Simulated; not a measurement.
# Bands by layer and vacuum level of monolayer Bi2Te3, strain -4 %, part 3 of 3

How far below the vacuum do the levels of monolayer Bi2Te3, strain -4 % lie, and where along the normal do they sit? Spin–orbit coupling is left out of the bands unless a step names it.

DFT, PBEsol, plane-wave PAW, scalar-relativistic; PAW set soft_1.

So far, gap on the k-mesh (eV): step 2 (relaxing the atoms) 1.30.

### Step 3. Layer-resolved bands, DOS and potential (continued)

Sums over each group's atoms; left-over states aren't shared out by site. Site centres, by row:

```
       group  element  shell  occupied states  centre of occupied part (eV)  centre up to the window's top (eV)
     layer 1       Te     5s            1.892                        -9.724                              -9.111
     layer 1       Te     5p            4.232                        -2.071                             -0.7219
     layer 2       Bi     6s            1.961                        -9.591                              -9.407
     layer 2       Bi     6p            2.676                        -3.837                             -0.2254
     layer 2       Bi     5d            9.998                        -22.56                              -22.55
     layer 3       Te     5s            1.852                         -9.81                              -9.001
     layer 3       Te     5p            4.407                        -2.335                             -0.8142
other layers       Bi     6s            1.961                        -9.591                              -9.407
other layers       Bi     6p            2.676                        -3.837                             -0.2254
other layers       Bi     5d            9.998                        -22.56                              -22.55
other layers       Te     5s            1.892                        -9.724                              -9.111
other layers       Te     5p            4.232                        -2.071                             -0.7219
```

Window up to 5.8 eV. Shell moments, by row:

```
element  shell  occupied states an atom  centre of occupied part (eV)  rms width of occupied part (eV)  centre up to the window's top (eV)  rms width up to the window's top (eV)
     Te     5s                    1.879                        -9.752                            2.306                              -9.074                                  3.595
     Te     5p                     4.29                        -2.161                            2.325                             -0.7525                                  3.093
     Bi     6s                    1.961                        -9.591                            3.282                              -9.407                                  3.577
     Bi     6p                    2.676                        -3.837                            2.863                             -0.2254                                  3.966
     Bi     5d                    9.998                        -22.56                           0.7687                              -22.55                                 0.8299
```

Recipe: projected DOS times atomic cross section and asymmetry factor (linear light, 0° from the polarisation), occupied states only, Fermi edge at 77 K, a Lorentzian width of 0.2 eV growing by 0 eV per eV of binding energy, and a resolution of 0.45 eV. Each atom is damped by exp[−depth/(λ cos θ)], θ = 60° from the normal, λ from the universal curve. Curves are cut 10 eV under the photon energy, above any shell that the free atom's threshold puts out of reach, or at the lower edge of the window: 11.2 eV at 21.2 eV, 24.5 eV at 100 eV, 24.5 eV at 600 eV, 24.5 eV at 1486.7 eV and 24.5 eV at 8047.8 eV. Matrix elements of the solid and inelastic losses aren't modelled, nor non-dipole terms, which matter above 3 keV.

How the area divides among the shells (%):

```
shell  21.2 eV  100 eV  600 eV  1486.7 eV  8047.8 eV
Te 5s      0.3     4.2    11.0        6.2       11.3
Te 5p     70.3     1.5    15.8        9.6        8.9
Bi 6s      2.9     0.5     3.7        2.6        6.9
Bi 6p     26.5     0.7     2.2        2.1        5.0
Bi 5d      0.0    93.1    67.4       79.5       67.8
```

Regions along c: top from 12.7 to 19.1 Å, middle from 9.9 to 12.7 Å.

States with weight above 0.08 nearest the zero at K of the zone, within the window kept, -4.9 to 4.8 eV (levels that the program groups as degenerate share a row):

```
E (eV)  weight, total  weight, top  weight, middle
 -4.40           1.00         0.36            0.27
 -3.95           2.00         0.47            1.06
 -3.27           1.00         0.47            0.05
 -2.57           2.00         0.87            0.26
 -1.42           1.00         0.33            0.34
 -0.60           2.00         0.65            0.71
  1.67           1.00         0.44            0.12
  2.54           2.00         0.78            0.43
  3.82           1.00         0.36            0.28
  4.64           2.00         0.64            0.72
```

States with weight above 0.08 nearest the zero at Γ of the zone, within the window kept, -4.9 to 4.8 eV (levels that the program groups as degenerate share a row):

```
E (eV)  weight, total  weight, top  weight, middle
 -2.13           1.00         0.29            0.41
 -1.01           2.00         0.55            0.90
 -0.94           1.00         0.43            0.15
 -0.69           2.00         0.94            0.12
 -0.29           1.00         0.40            0.20
 -0.16           2.00         0.59            0.81
  1.30           1.00         0.33            0.34
  1.74           2.00         0.82            0.37
  2.69           2.00         0.77            0.46
  2.69           1.00         0.29            0.41
```

States with weight above 0.08 nearest the zero at M of the zone, within the window kept, -4.9 to 4.8 eV (levels that the program groups as degenerate share a row):

```
E (eV)  weight, total  weight, top  weight, middle
 -3.35           1.00         0.29            0.42
 -2.67           1.00         0.30            0.40
 -2.00           1.00         0.42            0.15
 -1.97           1.00         0.47            0.06
 -1.37           1.00         0.32            0.35
 -0.72           1.00         0.38            0.24
 -0.55           1.00         0.28            0.45
  1.55           1.00         0.39            0.21
  1.94           1.00         0.41            0.17
  2.26           1.00         0.41            0.18
```

The largest force component on a free atom is 0.091 eV/Å. The relaxation held a dispersion term that this run leaves out, so the two needn't agree; the term doesn't enter the levels.

### Step 4. Results

```
ionisation potential          : 5.13 eV
electron affinity (Kohn–Sham) : 3.99 eV
```

The valence top of monolayer Bi2Te3, strain -4 % lies 5.13 eV below the vacuum and the lowest empty level 3.99 eV. The gap on the path is indirect, from a point between K and Γ to Γ. At 21.2 eV the valence spectrum has its highest listed peaks within 10.8 eV at 0.5 eV (Te 5p), 2.3 eV (Te 5p), 3.4 eV (Te 5p) and 4.4 eV (Te 5p). At 1486.7 eV the valence spectrum has its highest listed peaks within 13 eV at 0.4 eV (Te 5p), 1.4 eV (Te 5p), 2.3 eV (Te 5p), 3.3 eV (Te 5p) and 10.3 eV (Te 5s), and the deeper Bi 5d line at 22.6 eV is higher still (without the spin–orbit splitting that a measurement shows). The shell named is the one with most of the intensity, cross sections included, not always the one with most states there. The strain counts from the parent's lattice, not from this functional's own. Where the k-mesh misses a band edge that the path finds, ionisation potential and affinity are moved to the path's edges (step: bands). Semilocal functionals put filled localised shells such as Bi 5d too near the top of the filled states. Spin–orbit coupling is left out, which matters for the heavy atoms here. The affinity uses the Kohn–Sham gap, which is too small, so the true affinity is lower and the true ionisation potential usually higher.

Wall times of the underlying runs (Bi2Te3, 5 atoms, k-mesh 6×6×1, cutoff 420 eV), all on 4 threads of Arm Neoverse V2, shared host:

| run | level | wall time |
| --- | --- | --- |
| relaxation of atoms | PBEsol+D3(BJ) | 5.5 s |
| SCF, states at listed k-points and DOS | PBEsol | 12 s |

[Logs are printed without paths, hosts, clocks, repeated set-up lines and the standing remarks that a program may print on its own settings, such as how far it seeks lower states.]

[Hosts, paths, dates, database ids (printed as entryN), source tags and the programs' standing remarks are cut or masked in the printed files.]

[Maps of the electrostatic potential energy from the program leave out the sawtooth potential of an applied field or a dipole correction, so their vacuum need not be flat; work functions include it.]
